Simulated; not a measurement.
# Al_Si in SiC (F-43m), charge −1, part 2 of 2

One charge state (−1) of a substitutional impurity in SiC (F-43m), run in a cell of 54 host atoms with 1 Si taken out and 1 Al put in.

Plane-wave PAW DFT, r2SCAN; relaxation and single points of a defect supercell at fixed charge in a uniform background.

So far: Starting point; Relaxing the atoms, r2SCAN.

**3. Single point**

Level of this step: plane-wave PAW DFT, r2SCAN; single point of a charged defect supercell on the structure relaxed with r2SCAN; PAW set soft_1.

This run also reports how far each state near the gap is spread.

qm1.point/input.yaml

```yaml
crystal:
  checkpoint: "../qm1.relax.run"
  host: checkpoint
total_charge: -1
basis:
  ecutwfc: 500
  xc_grid: 2
hamiltonian:
  xc: r2scan
  pseudopotentials: { kind: paw, paw: { folder: soft_1 } }
kpoints:
  mp_grid: { grid: [2, 2, 2], shift: [0.5, 0.5, 0.5] }
scf:
  occupations: { method: fixed }
  max_iter: 100
output:
  forces: true
  eigenvalues: true
  charged_corrections:
    epsilon: 7.06
    static_epsilon: 10.43
    defect_position: [0.333333, 0.666667, 0.666667]
  eigenstates: { localisation: true }
  populations: true
  band_densities: [{ bands: [v1, v1] }, { bands: [c1, c1] }]
  write_density: true
  write_potential: true
  volumetric_format: npy
  elf: true
checkpoint:
  read: "../qm1.relax.run"
  write: "../qm1.point.run"
  compress: false
  write_wavefunctions: false
  write_every: 100000
```

Run with:

```bash
$ dft run input.yaml --threads 4 --pin off --max-ram 7536MiB --backend cpu --events-out ev --progress --plain --runs-dir out
```

Numbers of over 12 decimals in the logs are rounded to 6 here.

Output:

```text
[...]
Warning: the atoms were moved onto the symmetric positions of the space group found under crystal.symmetry.tolerance 1.0e-5 (fractional; [...]
Warning: checkpoint.read: the run can stay near the saved state's solution: 22 site(s) moved relative to the saved geometry (max |Δs| = 2.328e-6 fractional); [...]
crystal.checkpoint: the structure is that of <dir>, a `relax` run, at its step 5: its result, under r2scan at a charge of -1 e; 54 atoms read, 0 with a starting moment; crystal.structure_sha256 for this input is
[...]
Crystal: 54 atoms, lattice volume = 558.142 Å³
Basis set: ecut = 500 eV, 14163 PW (Γ), exchange–correlation on 144×144×144 points (8 copies of the dense FFT grid, shifted against one another)
Bands: 162, of which v1, the nominal top of the filled ones, is band 108 counted from 1 (107 counted from 0)
Symmetry: 2 space group operations
[...]
k-points: 3 of 8 (time reversal used)
[...]
SCF iter   1: F=—  HF=-23956.122244 eV  |F-HF|=—  |Δ(HF+E_count)|=         —  Δρ=1.03e-6  dr2=6.48e-9  dr2_τ=1.76e-8  ethr=6.44e-8  ⟨swp⟩=4.0  Hψ=3215  notcnv=0  defer=156
eigensolver tolerance schedule: the retry pair's looser diagonalisation over-reported the residual by 21483.51 of it (diagonalisation noise at 0.81 of the residual, at the tolerance the schedule requests for it); [...]
[...]
SCF iter   2: F=—  HF=-23956.122018 eV  |F-HF|=—  |Δ(HF+E_count)|=   2.26e-4  Δρ=6.41e-7  dr2=2.51e-9  dr2_τ=3.40e-10  ethr=3.00e-12  ⟨swp⟩=23.0  Hψ=5338  notcnv=0
SCF iter   3: F=-23956.122018 eV  HF=-23956.122018 eV  |F-HF|=1.56e-10  |Δ(HF+E_count)|=  2.51e-10  Δρ=3.85e-7  dr2=9.06e-10  dr2_τ=1.76e-11  ethr=1.16e-12  ⟨swp⟩=5.0  Hψ=2261  notcnv=0
SCF 1 converged in 3 iterations: F = -23956.122018 eV  dr2 = 9.06e-10
[...]
SCF converged after 3 iterations
Free energy (F): -23956.122018 eV
[...]
Internal energy: -23956.122018 eV  (E = F + TS)
E sigma→0 (E₀):  -23956.122018 eV
Fermi energy:    9.367437 eV
[...]
--- Forces (eV/Å), atoms counted from 1 ---
  atom   1  Si     0.00072311    -0.00013295    -0.00000213
  atom   2  C     -0.00024664    -0.00007712     0.00020172
  [... 2 atoms left out ...]
  atom   5  Si     0.00008350    -0.00025513     0.00468373
  [... 11 atoms left out ...]
  atom  17  Si    -0.00431907    -0.00015726    -0.00008090
  atom  18  C      0.00214469    -0.00265620    -0.00243289
  [... 2 atoms left out ...]
  atom  21  Si     0.00468373    -0.00025513     0.00008350
  [... 1 atom left out ...]
  atom  23  Si     0.00008964    -0.00428242     0.00008964
  [... 6 atoms left out ...]
  atom  30  C     -0.00236094     0.00179186    -0.00236094
  [... 2 atoms left out ...]
  atom  33  Si    -0.00008090    -0.00015726    -0.00431907
  atom  34  C     -0.00243289    -0.00265620     0.00214469
  atom  35  Al    -0.00009174     0.00025883    -0.00009174
  atom  36  C      0.00223779     0.00193870     0.00223779
  [... 18 atoms left out ...]
  max |Σ_I F_I| component: 5.86e-3 eV/Å
--- Charged-cell corrections in eV (Makov–Payne, q = -1.000 e, ε = 7.060 of the electrons, 10.430 with the ions) ---
[...]
E_corr1          = +0.357746  (monopole, q²α_M/2εL)
  F Makov-Payne    = n/a  (the rows are of the electrons' constant alone; dft place-levels tells what screens the charge)
[...]
--- Band table (eV) ---
[...]
[... further k-points left out ...]
--- Löwdin populations: 54 sites ---
  site symbol       q [e]
     0     Si      2.9633
     1      C      4.9786
  [... 2 atoms left out ...]
     4     Si      2.9525
  [... 11 atoms left out ...]
    16     Si      2.9525
    17      C      5.0681
  [... 2 atoms left out ...]
    20     Si      2.9525
  [... 1 atom left out ...]
    22     Si      2.9522
  [... 6 atoms left out ...]
    29      C      5.0681
  [... 2 atoms left out ...]
    32     Si      2.9525
    33      C      5.0681
    34     Al      2.1009
    35      C      5.0679
  [... 18 atoms left out ...]
  spilling = 0.010117 (of n_electrons = 216.000000)
--- Band densities, each state counted as filled ---
  window                                       electrons  max residual (eV)  cut levels
  bands: [v1, v1]                               2.000000             3.5e-9           1
  bands: [c1, c1]                               2.000000             9.6e-5           1
```

Wall time 35 s (4 threads of Intel Xeon Platinum 8259CL at 2.50GHz (Skylake/Cascade Lake), shared host); peak memory 2.1 GiB; 2.2 min of CPU time.

From eigenstates.tsv, first k-point; energies on the run's zero. The participation number counts the atoms that a state is spread over, of 54; bands count from 0.

| spin | band | energy (eV) | occupation | participation | largest share on | share |
| --- | --- | --- | --- | --- | --- | --- |
| both | 102 | 8.579 | 2.00 | 33.0 | C16 | 0.07 |
| both | 103 | 8.815 | 2.00 | 12.6 | C36 | 0.23 |
| both | 104 | 8.868 | 2.00 | 28.0 | C18 | 0.08 |
| both | 105 | 8.868 | 2.00 | 28.0 | C30 | 0.11 |
| both | 106 | 9.367 | 2.00 | 21.4 | C30 | 0.14 |
| both | 107 | 9.367 | 2.00 | 21.4 | C18 | 0.12 |
| both | 108 | 12.183 | 0.00 | 49.6 | Si3 | 0.03 |
| both | 109 | 12.183 | 0.00 | 49.6 | Si7 | 0.03 |
| both | 110 | 12.195 | 0.00 | 49.6 | Si19 | 0.03 |
| both | 111 | 12.940 | 0.00 | 50.2 | Si49 | 0.03 |
| both | 112 | 12.940 | 0.00 | 50.2 | Si19 | 0.03 |

Under r2SCAN at the first k-point of a 2×2×2 shifted mesh, the highest filled state is spread over 21 of 54 atoms, and the lowest empty one, 2.82 eV above it, is spread over 50 of 54 atoms.

Löwdin populations of the atoms near the centre, and their excess over far atoms of the same element, which can also hold differences between inequivalent host sites (the log counts sites from 0):

| atom | distance from the centre (Å) | electrons | excess |
| --- | --- | --- | --- |
| Al35 | 0.01 | 2.101 | - |
| C34 | 1.96 | 5.068 | 0.087 |
| C18 | 1.96 | 5.068 | 0.087 |
| C36 | 1.97 | 5.068 | 0.087 |
| C30 | 1.97 | 5.068 | 0.087 |
| Si21 | 3.07 | 2.952 | -0.010 |
| Si5 | 3.07 | 2.952 | -0.010 |
| Si33 | 3.07 | 2.952 | -0.010 |

Smooth density of the highest filled band in the ac plane at fractional y = 0.667, through the centre, with atoms of Si and Al within 0.45 Å of it.

Ten steps, logarithmic in the rise over the least value, from '0' (0.000 Å⁻³) to '9' (0.051 Å⁻³), each cell a mean:
```
32101221122223321111234422
65421001355321001443211024
77643201466642002455420035
67766421356764212466643135
56788753135776422356765324
34799974213577642234677532
21589985111356653111477752
11367875111134553110246652
22235654222212331111023431
44212334567642001343101111
45421124689864101345310002
45542114689985311345531002
34554312579986420135553201
12355531346887641013565420
00145543112467763101355531
00024443112456764210134431
11001221222345553232012211
33210002455322322565310002
45431002567631003677631002
45542101467753103578753101
24554310246775312467765410
02455431013676531234677641
10135543101466642102578762
21013443111345542101456653
```
Columns run along a (9.2 Å), rows up along c (9.2 Å). Atoms in or near the plane, at fractional coordinates: Si at (0.00, 0.00), Si at (0.00, 0.33), Si at (0.00, 0.67), Si at (0.34, 0.00), Si at (0.34, 0.33), Al at (0.33, 0.67), Si at (0.67, 0.00), Si at (0.67, 0.33), Si at (0.67, 0.67).

Smooth density of the lowest empty band in the ac plane at fractional y = 0.667, through the centre, with atoms of Si and Al within 0.45 Å of it.

Values in units of 1e-3 Å⁻³, 13 rows by 16 columns, each cell a mean:
```
2.1 5.0 5.8 6.1 7.6 4.0 2.9 5.8 6.3 7.8 5.5 2.3 6.2 6.6 6.9 6.0
2.9 3.0 5.2 5.8 6.3 5.2 2.3 4.0 6.1 7.0 5.9 2.4 3.6 6.3 6.9 5.8
2.6 1.9 2.5 3.3 4.0 3.1 1.9 1.9 3.5 5.7 5.1 2.8 2.5 3.6 5.3 5.2
1.8 2.8 2.4 1.5 1.0 0.8 0.9 2.0 2.6 2.7 2.5 1.6 1.9 2.2 2.3 2.4
1.7 4.7 4.8 3.6 2.3 0.5 1.1 3.4 5.2 7.0 3.9 1.6 3.5 4.2 5.4 4.7
3.1 3.1 5.3 5.2 4.4 2.3 1.3 3.5 5.5 6.8 6.0 2.2 3.3 5.4 6.5 6.5
3.5 2.4 3.5 4.8 5.5 3.8 2.0 2.5 4.6 6.3 4.8 2.7 2.5 3.9 6.1 6.1
2.9 2.5 2.5 2.4 4.1 4.0 2.5 1.9 2.4 4.2 4.1 2.3 2.6 2.2 2.9 4.7
1.4 3.8 4.3 4.3 3.8 1.6 2.2 3.3 3.6 3.9 2.0 1.7 3.4 3.8 4.4 3.1
2.7 4.2 6.5 6.5 6.9 4.0 2.6 5.6 6.4 7.1 5.6 2.0 4.1 5.4 6.5 7.0
3.2 2.2 4.2 5.5 5.4 3.6 2.1 3.7 6.1 7.1 5.5 2.6 2.1 3.8 5.4 5.3
2.8 2.5 2.6 2.8 4.0 2.7 1.9 2.5 3.0 5.5 5.3 2.4 2.1 2.1 3.1 4.5
1.5 2.7 3.1 3.0 2.4 1.3 2.0 3.2 3.2 2.9 1.9 1.5 2.9 3.3 2.9 1.9
```
Columns run along a (9.2 Å), rows up along c (9.2 Å). Atoms in or near the plane, at fractional coordinates: Si at (0.00, 0.00), Si at (0.00, 0.33), Si at (0.00, 0.67), Si at (0.34, 0.00), Si at (0.34, 0.33), Al at (0.33, 0.67), Si at (0.67, 0.00), Si at (0.67, 0.33), Si at (0.67, 0.67).

Valence density in the ac plane at fractional y = 0.667, through the centre, with atoms of Si and Al within 0.45 Å of it. It is the smooth field of the valence electrons, not physical close to the nuclei.

Values in units of 1e-1 e/Å³, 13 rows by 16 columns, each cell a mean:
```
2.8 3.1 2.2 1.8 2.5 2.7 3.2 2.8 1.9 2.3 2.6 3.0 3.0 2.0 2.1 2.7
5.7 6.4 3.0 1.2 1.4 4.0 6.7 4.7 1.8 1.2 3.0 6.2 5.5 2.2 1.2 2.4
5.9 9.0 6.9 3.0 1.6 3.3 7.4 8.7 5.4 2.9 3.3 6.9 9.4 6.3 3.2 2.8
4.3 7.1 6.7 4.5 1.6 1.5 4.4 6.7 6.8 4.8 2.5 5.4 7.6 7.3 5.8 2.6
2.0 3.3 2.9 2.3 1.5 0.7 1.3 2.3 2.6 3.1 2.1 2.4 3.5 2.8 3.1 2.5
5.0 5.1 2.4 1.0 1.3 2.6 3.4 2.3 1.1 1.3 3.2 5.5 4.2 1.7 1.1 2.3
5.2 8.5 6.0 2.6 1.9 3.6 6.9 6.5 3.3 1.8 2.9 6.7 8.3 4.6 2.1 2.2
5.1 8.4 8.6 6.3 3.4 3.9 7.5 8.9 7.2 4.3 3.1 6.3 8.9 8.0 5.4 2.9
2.0 4.3 4.1 4.2 3.2 1.7 3.8 4.8 4.5 4.2 1.8 2.8 4.4 4.0 4.3 2.4
4.0 3.9 2.1 1.3 2.1 3.6 4.2 2.8 1.5 1.9 3.1 4.3 3.4 1.6 1.4 2.6
5.3 7.6 4.4 1.7 1.5 4.0 7.5 5.8 2.3 1.4 2.9 6.6 7.0 3.2 1.4 2.0
5.4 9.1 8.6 5.3 3.0 4.3 8.1 9.4 6.4 3.6 3.4 6.8 9.6 7.7 4.4 2.9
3.0 5.7 5.8 5.6 3.5 2.2 5.1 6.0 5.7 4.6 2.0 4.0 6.0 5.8 5.4 2.4
```
Columns run along a (9.2 Å), rows up along c (9.2 Å). Atoms in or near the plane, at fractional coordinates: Si at (0.00, 0.00), Si at (0.00, 0.33), Si at (0.00, 0.67), Si at (0.34, 0.00), Si at (0.34, 0.33), Al at (0.33, 0.67), Si at (0.67, 0.00), Si at (0.67, 0.33), Si at (0.67, 0.67).

From the caveats of place-levels on the r2SCAN run of this state at a 2×2×2 shifted mesh, each cut to its opening words:

- charge −1: it parts from the run at its places by a charge that spreads by about 2.3 Å along one vector (1.3 Å or more is wide), by its potential at epsilon 7.06, taken [...]
- charge −1: its alignment with the host at atomic sites is doubtful: the mean over the far sites moves by +0.1567 eV from their farther parts to their nearer, more than [...]

**4. Summary of results**

```json
{
  "charge": "−1",
  "total moment": "none, the run has no spin polarisation",
  "energy gained in the first finished relaxation of this state as set up": "1.78 eV, from the randomly displaced start",
  "largest displacement from the ideal sites": "0.08 Å",
  "neighbours of Al35": "C 1.96, C 1.96, C 1.96, C 1.96, Si 3.07, Si 3.07, Si 3.07, Si 3.07, Si 3.07, Si 3.07, Si 3.07, Si 3.07, Si 3.07, Si 3.07 Å",
  "move of Al35 off its site": "0.00 Å",
  "highest filled state at the first k-point": "spread over 21 of 54 atoms",
  "lowest empty state at the first k-point": "2.82 eV above it, spread over 50 of 54 atoms"
}
```

**Reading.** At charge −1 the cell relaxes by 1.78 eV from its start (a figure that depends in part on that start) in its first finished relaxation; after the last one (r2SCAN) atoms stand up to 0.08 Å from the ideal sites; at the first k-point the highest filled state is spread over 21 of 54 atoms and the lowest empty one lies 2.82 eV above it. place-levels (r2SCAN) holds charge −1 at 0 μB, and puts (0/−1) at 0.19 eV above the valence top, with a gap of 1.71 eV. The energy fell by 1.777 eV from the randomly displaced start; against the sites as typed, C36 ends farthest off, by 0.08 Å, once the mean shift is taken out. Against a neutral run at the same places, place-levels reads the difference in charge as wide (2.30 Å where it is widest against the cell, wide from 1.31 Å); the carrier so read can be that of either run. Keep in mind: r2SCAN makes the gap too small and tends to spread out bound carriers.

[Logs are printed without paths, hosts, clocks, repeated set-up lines and the standing remarks that a program may print on its own settings, such as how far it seeks lower states.]

[Hosts, paths, dates, database ids (printed as entryN), source tags and the programs' standing remarks are cut or masked in the printed files.]

[A defect's name tells the site on which it was built; relaxed atoms can leave that site.]

[For some hosts the program warned that the k-mesh of the response run may be too coarse for force constants and the static dielectric constant; such warnings are not shown here.]
